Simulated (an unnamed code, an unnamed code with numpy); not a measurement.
# ZnSe (Stilleite) under uniaxial strain along [110], part 3 of 3

How do the gap, the valleys and the masses of ZnSe (Stilleite) change under stress along [110]?

unnamed code; DFT r2SCAN, spin-orbit coupling, plane waves, PAW; PAW set soft_1.

So far, gap on the ground-state mesh (eV): step 2 (tight relaxation) 1.74; step 10 (band edges, strain -1 %) 1.73; step 12 (band edges, strain +1 %) 1.70; step 14 (band edges, strain -1.5 %) 1.72; step 16 (band edges, strain +1.5 %) 1.68.

## Step 17: Cell, strain -2 %

The cell differs from the one that the last finished run ended in (c 4.067 → 3.927 Å, α 59.5 → 60.7°, β 59.5 → 60.7°; other edges change by under 0.2 %).

File input.yaml:

```yaml
crystal:
  lattice:
    - [-0.0280868893, 2.8048554371, 2.8662842423]
    - [2.8048554371, -0.0280868893, 2.8662842423]
    - [2.7767685478, 2.7767685478, 0.0]
  atoms:
    - { symbol: Zn, position: [0.0, 0.0, 0.0] }
    - { symbol: Se, position: [0.75, 0.75, 0.75] }
kpoints:
  mp_grid: { grid: [6, 6, 6] }
hamiltonian:
  xc: r2scan
  pseudopotentials: { kind: paw_fr, paw: { folder: soft_1 } }
scf:
  occupations: { method: gaussian, width: 0.02 }
output:
  forces: true
  stress: true
  eigenvalues: true
magnetization:
  noncollinear: true
  spin_orbit: true
relax:
  adjacent_minimum: "off"
  f_tol: 0.001
  max_steps: 60
```

Command:

```sh
dft run input.yaml --threads 4 --pin off --max-ram 9216MiB --backend cpu --events-out ev --progress --plain --runs-dir out
```

Numbers of over 12 decimals in the logs are rounded to 6 here.

The program printed:

```text
[...]
Crystal: 2 atoms, lattice volume = 45.095 Å³
Basis set: ecut = 500 eV, 1159 PW (Γ), exchange–correlation on 120×120×120 points (64 copies of the dense FFT grid, shifted against one another)
Bands: 36, of which v1, the nominal top of the filled ones, is band 28 counted from 1 (27 counted from 0)
[...]
k-point 45: bands = [... 24 lower, 4.0285, 4.0285, 4.3066, 4.3066, 9.7014, 9.7014, 10.4156, 10.4156, ... 4 higher]
--- Relaxed structure (4 steps of the walk, 4 accepted, 0 SCFs on fresh bases) ---
  F+E_penalty+E_count = -8799.98994043 eV   max|allowed force component| = 8.917e-4 eV/Å
  atoms:
    - { symbol: Zn, position: [0.0017126, 0.0017126, -0.0017126] }
    - { symbol: Se, position: [0.748287, 0.748287, 0.751713] }
[key lines of the parts left out:]
SCF converged after 2 iterations
Magnetization: |M| = 0.0000 μB,  M = (+0.0000, +0.0000, +0.0000) μB
Free energy (F): -8799.989940 eV
Fermi energy:    7.389680 eV
P = ⅓ Tr σ = 0.5689 GPa (5.689 kbar)
```

Elapsed: 50 s, on 4 threads of Intel Xeon at 2.70GHz, shared host; peak memory 0.82 GiB; 3 min of CPU time.

With a free strain of -0.02 % and +1.16 %, built into this cell, the stress on the free axes is gone.

## Step 18: Band edges, strain -2 %

File input.yaml:

```yaml
crystal:
  lattice:
    - [-0.0280868893, 2.8048554371, 2.8662842423]
    - [2.8048554371, -0.0280868893, 2.8662842423]
    - [2.7767685478, 2.7767685478, 0.0]
  atoms:
    - { symbol: Zn, position: [0.0017125994, 0.0017125994, -0.0017125994] }
    - { symbol: Se, position: [0.7482874006, 0.7482874006, 0.7517125994] }
kpoints:
  mp_grid: { grid: [6, 6, 6] }
hamiltonian:
  xc: r2scan
  pseudopotentials: { kind: paw_fr, paw: { folder: soft_1 } }
scf:
  occupations: { method: gaussian, width: 0.01 }
  n_extra_bands: 16
output:
  eigenvalues: true
  eigenstates:
    kpoints:
      - [0.0, 0.0, 0.0]
      - [-3.5761e-05, 0.003571253, 0.003535492]
      - [0.003571253, -3.5761e-05, 0.003535492]
      - [0.003649466, 0.003649466, 0.0]
      - [0.00249997, 0.00249997, 0.00499994]
      - [-0.002550544, 0.002550544, 0.0]
      - [0.002555275, 0.00510582, 0.00249997]
      - [-0.00260585, -5.5305e-05, 0.00249997]
      [... 98 more points cut here ...]
magnetization:
  noncollinear: true
  spin_orbit: true
checkpoint:
  read: start.run
  write: ck
  compress: false
  write_wavefunctions: false
  write_every: 100000
```

The program printed:

```text
[...]
Crystal: 2 atoms, lattice volume = 45.095 Å³
Basis set: ecut = 500 eV, 1159 PW (Γ), exchange–correlation on 120×120×120 points (64 copies of the dense FFT grid, shifted against one another)
Bands: 44, of which v1, the nominal top of the filled ones, is band 28 counted from 1 (27 counted from 0)
Symmetry: 4 space group operations + 4 with time reversal
[...]
k-point 0: bands = [... 24 lower, 6.4283, 6.4283, 6.5338, 6.5338, 8.2455, 8.2455, 12.5161, 12.5161, ... 12 higher]
  k-point 1: bands = [... 24 lower, 5.9502, 5.9622, 6.1798, 6.1923, 9.4158, 9.4171, 12.7437, 12.7669, ... 12 higher]
  k-point 2: bands = [... 24 lower, 5.5009, 5.5049, 5.7259, 5.7384, 9.4968, 9.4986, 13.2216, 13.2227, ... 12 higher]
  k-point 45: bands = [... 24 lower, 4.0285, 4.0285, 4.3066, 4.3066, 9.7014, 9.7014, 10.4156, 10.4156, ... 12 higher]
[key lines of the parts left out:]
SCF converged after 3 iterations
Magnetization: |M| = 0.0000 μB,  M = (+0.0000, +0.0000, +0.0000) μB
Free energy (F): -8799.989940 eV
Fermi energy:    7.389681 eV
```

Elapsed: 28 s, on 4 threads; peak memory 0.8 GiB.

Principal masses from central differences at 0.008 and 0.03 1/Å; none where several bands meet, where no mass tensor could be fitted or where the gap at the point is too small for a parabola. Band extrema:

```
      band  point  k1  k2  k3  valleys in the zone  degeneracy  E - E_VBM (eV)  direct gap there (eV)  m1 (m_e)  m2 (m_e)  m3 (m_e)  DOS mass of one valley (m_e)  conductivity mass (m_e)  non-parabolicity (1/eV)
conduction      Γ   0   0   0                    1           2           1.712                  1.712      0.12     0.124     0.128                         0.124                    0.124                     0.59
   valence      Γ   0   0   0                    1           2               0                  1.712     0.132     0.444     0.601                         0.328                    0.261                        -
```

The gap is 1.712 eV, -27 meV against the first member of the series.

## Step 19: Cell, strain +2 %

The cell differs from the one that the last finished run ended in (c 3.927 → 4.087 Å, α 60.7 → 59.3°, β 60.7 → 59.3°; other edges change by under 0.2 %).

input.yaml, the sections that differ from step 18:

```yaml
crystal:
  lattice:
    - [0.0278764577, 2.8622295818, 2.7991752683]
    - [2.8622295818, 0.0278764577, 2.7991752683]
    - [2.8901060395, 2.8901060395, 0.0]
  atoms:
    - { symbol: Zn, position: [0.0, 0.0, 0.0] }
    - { symbol: Se, position: [0.75, 0.75, 0.75] }
scf:
  occupations: { method: gaussian, width: 0.02 }
output:
  forces: true
  stress: true
  eigenvalues: true
relax:
  adjacent_minimum: "off"
  f_tol: 0.001
  max_steps: 60
# kpoints, hamiltonian, magnetization: as in step 18
# checkpoint: removed
```

The program printed:

```text
[...]
Crystal: 2 atoms, lattice volume = 45.859 Å³
Basis set: ecut = 500 eV, 1195 PW (Γ), exchange–correlation on 120×120×120 points (64 copies of the dense FFT grid, shifted against one another)
Bands: 36, of which v1, the nominal top of the filled ones, is band 28 counted from 1 (27 counted from 0)
[...]
k-point 45: bands = [... 24 lower, 3.7126, 3.7126, 3.9733, 3.9733, 9.3623, 9.3623, 9.9074, 9.9074, ... 4 higher]
--- Relaxed structure (4 steps of the walk, 4 accepted, 0 SCFs on fresh bases) ---
  F+E_penalty+E_count = -8799.99024434 eV   max|allowed force component| = 7.870e-4 eV/Å
  atoms:
    - { symbol: Zn, position: [-0.00161508, -0.00161508, 0.00161508] }
    - { symbol: Se, position: [0.751615, 0.751615, 0.748385] }
[key lines of the parts left out:]
SCF converged after 2 iterations
Magnetization: |M| = 0.0000 μB,  M = (+0.0000, +0.0000, +0.0000) μB
Free energy (F): -8799.990244 eV
Fermi energy:    7.118373 eV
P = ⅓ Tr σ = -0.5265 GPa (-5.265 kbar)
```

Elapsed: 45 s, on 4 threads; peak memory 0.82 GiB.

With a free strain of +0.03 % and -1.21 %, built into this cell, the stress on the free axes is gone.

## Step 20: Band edges, strain +2 %

File input.yaml:

```yaml
crystal:
  lattice:
    - [0.0278764577, 2.8622295818, 2.7991752683]
    - [2.8622295818, 0.0278764577, 2.7991752683]
    - [2.8901060395, 2.8901060395, 0.0]
  atoms:
    - { symbol: Zn, position: [-0.001615076, -0.001615076, 0.001615076] }
    - { symbol: Se, position: [0.751615076, 0.751615076, 0.748384924] }
kpoints:
  mp_grid: { grid: [6, 6, 6] }
hamiltonian:
  xc: r2scan
  pseudopotentials: { kind: paw_fr, paw: { folder: soft_1 } }
scf:
  occupations: { method: gaussian, width: 0.01 }
  n_extra_bands: 16
output:
  eigenvalues: true
  eigenstates:
    kpoints:
      - [0.0, 0.0, 0.0]
      - [3.5493e-05, 0.003644304, 0.003679797]
      - [0.003644304, 3.5493e-05, 0.003679797]
      - [0.003564021, 0.003564021, 0.0]
      - [0.00260201, 0.00260201, 0.005204019]
      - [-0.002551814, 0.002551814, 0.0]
      - [0.002545241, 0.005097055, 0.00260201]
      - [-0.002495046, 5.6769e-05, 0.00260201]
      [... 98 more points cut here ...]
magnetization:
  noncollinear: true
  spin_orbit: true
checkpoint:
  read: start.run
  write: ck
  compress: false
  write_wavefunctions: false
  write_every: 100000
```

The program printed:

```text
[...]
Crystal: 2 atoms, lattice volume = 45.859 Å³
Basis set: ecut = 500 eV, 1195 PW (Γ), exchange–correlation on 120×120×120 points (64 copies of the dense FFT grid, shifted against one another)
Bands: 44, of which v1, the nominal top of the filled ones, is band 28 counted from 1 (27 counted from 0)
Symmetry: 4 space group operations + 4 with time reversal
[...]
k-point 0: bands = [... 24 lower, 6.2162, 6.2162, 6.2893, 6.2893, 7.9475, 7.9475, 12.3099, 12.3099, ... 12 higher]
  k-point 1: bands = [... 24 lower, 5.7793, 5.7902, 6.0125, 6.0243, 9.1862, 9.1877, 12.4104, 12.4300, ... 12 higher]
  k-point 2: bands = [... 24 lower, 5.3584, 5.3618, 5.5884, 5.6000, 9.3681, 9.3698, 13.0956, 13.0956, ... 12 higher]
  k-point 45: bands = [... 24 lower, 3.7126, 3.7126, 3.9733, 3.9733, 9.3623, 9.3623, 9.9074, 9.9074, ... 12 higher]
[key lines of the parts left out:]
SCF converged after 3 iterations
Magnetization: |M| = 0.0000 μB,  M = (+0.0000, +0.0000, +0.0000) μB
Free energy (F): -8799.990244 eV
Fermi energy:    7.118373 eV
```

It took 31 s on 4 threads; peak memory 0.81 GiB; 2 min of CPU time.

Principal masses from central differences at 0.008 and 0.03 1/Å; none where several bands meet, where no mass tensor could be fitted or where the gap at the point is too small for a parabola; none for the valence maximum, since another band lies close below it and the curvature changes within a few kT or between the two step lengths. Band extrema:

```
      band  point  k1  k2  k3  valleys in the zone  degeneracy  E - E_VBM (eV)  direct gap there (eV)  m1 (m_e)  m2 (m_e)  m3 (m_e)  DOS mass of one valley (m_e)  conductivity mass (m_e)  non-parabolicity (1/eV)
conduction      Γ   0   0   0                    1           2           1.658                  1.658     0.118     0.121     0.125                         0.121                    0.121                     0.56
   valence      Γ   0   0   0                    1           2               0                  1.658         -         -         -                             -                        -                        -
```

The gap is 1.658 eV, -81 meV against the first member of the series.

## Step 21: The series

This step: DFT r2SCAN, spin-orbit coupling, plane waves, PAW; PAW set soft_1 (unnamed code with numpy post-processing).

Strain along 110 imposed, the two axes across it free; first free axis [1-10], second 001. Series, by row:

```
imposed strain  strain of the first free axis  strain of the second free axis  pressure (GPa)  volume (Å³/atom)  gap (eV)  VBM  CBM  electron conductivity mass (m_e)  hole conductivity mass (m_e)  next valence level below the top (eV)
         -0.02                       -1.70e-4                         0.01159            0.57             22.55     1.712    Γ    Γ                             0.124                         0.261                                 0.1055
        -0.015                       -1.40e-4                         0.00872            0.42              22.6     1.722    Γ    Γ                             0.124                             -                                  0.076
         -0.01                       -6.00e-5                         0.00577            0.28             22.65      1.73    Γ    Γ                             0.123                             -                                 0.0486
        -0.005                       -3.00e-5                         0.00289            0.13              22.7     1.736    Γ    Γ                             0.123                             -                                 0.0232
             0                              0                               0           -0.01             22.75     1.739    Γ    Γ                             0.123                         0.726                                      -
         0.005                        3.00e-5                        -0.00289           -0.15              22.8     1.718    Γ    Γ                             0.122                             -                                 0.0211
          0.01                        1.30e-4                        -0.00603           -0.27             22.84     1.699    Γ    Γ                             0.122                             -                                 0.0405
         0.015                        2.20e-4                        -0.00905            -0.4             22.89     1.678    Γ    Γ                             0.121                             -                                 0.0577
          0.02                        3.20e-4                        -0.01209           -0.53             22.93     1.658    Γ    Γ                             0.121                             -                                 0.0731
```

## Step 22: Outcome

```json
{
 "strain -2 %": "gap 1.712 eV, electron conductivity mass 0.124 mₑ",
 "strain -1.5 %": "gap 1.722 eV, electron conductivity mass 0.124 mₑ",
 "strain -1 %": "gap 1.730 eV, electron conductivity mass 0.123 mₑ",
 "strain -0.5 %": "gap 1.736 eV, electron conductivity mass 0.123 mₑ",
 "strain +0 %": "gap 1.739 eV, electron conductivity mass 0.123 mₑ",
 "strain +0.5 %": "gap 1.718 eV, electron conductivity mass 0.122 mₑ",
 "strain +1 %": "gap 1.699 eV, electron conductivity mass 0.122 mₑ",
 "strain +1.5 %": "gap 1.678 eV, electron conductivity mass 0.121 mₑ",
 "strain +2 %": "gap 1.658 eV, electron conductivity mass 0.121 mₑ"
}
```

Under compression the gap changes by -14 meV for each per cent of compression (line through 5 points, worst residual 2 meV). Under tension the gap changes by -40 meV for each per cent of tension (line through 5 points, worst residual 0 meV). At small strain [1-10] responds with 0.01 times the imposed strain, and [001] with -0.58 times. The strain splits the valence top: the next level lies 49 meV below it at -1 % and 40 meV below it at +1 %. The structure type is kept, and no dislocations or phase changes relieve the strain. Valleys keep the names that they have in the unstrained crystal. Masses in the series are curvatures where the edge is a single band and thermal averages where it is degenerate or crowded, so they are not all alike in kind. Semilocal functionals usually give gaps that are too small, and light masses that are too light along with them. The PAW files were made for PBE, whichever functional acts on the valence electrons.

[Launcher and loader lines and one remark on files are left out of these logs.]

[Logs are printed without paths, hosts, clocks, repeated set-up lines and the standing remarks that a program may print on its own settings, such as how far it seeks lower states.]

[Hosts, paths, dates, database ids (printed as entryN), source tags and the programs' standing remarks are cut or masked in the printed files.]
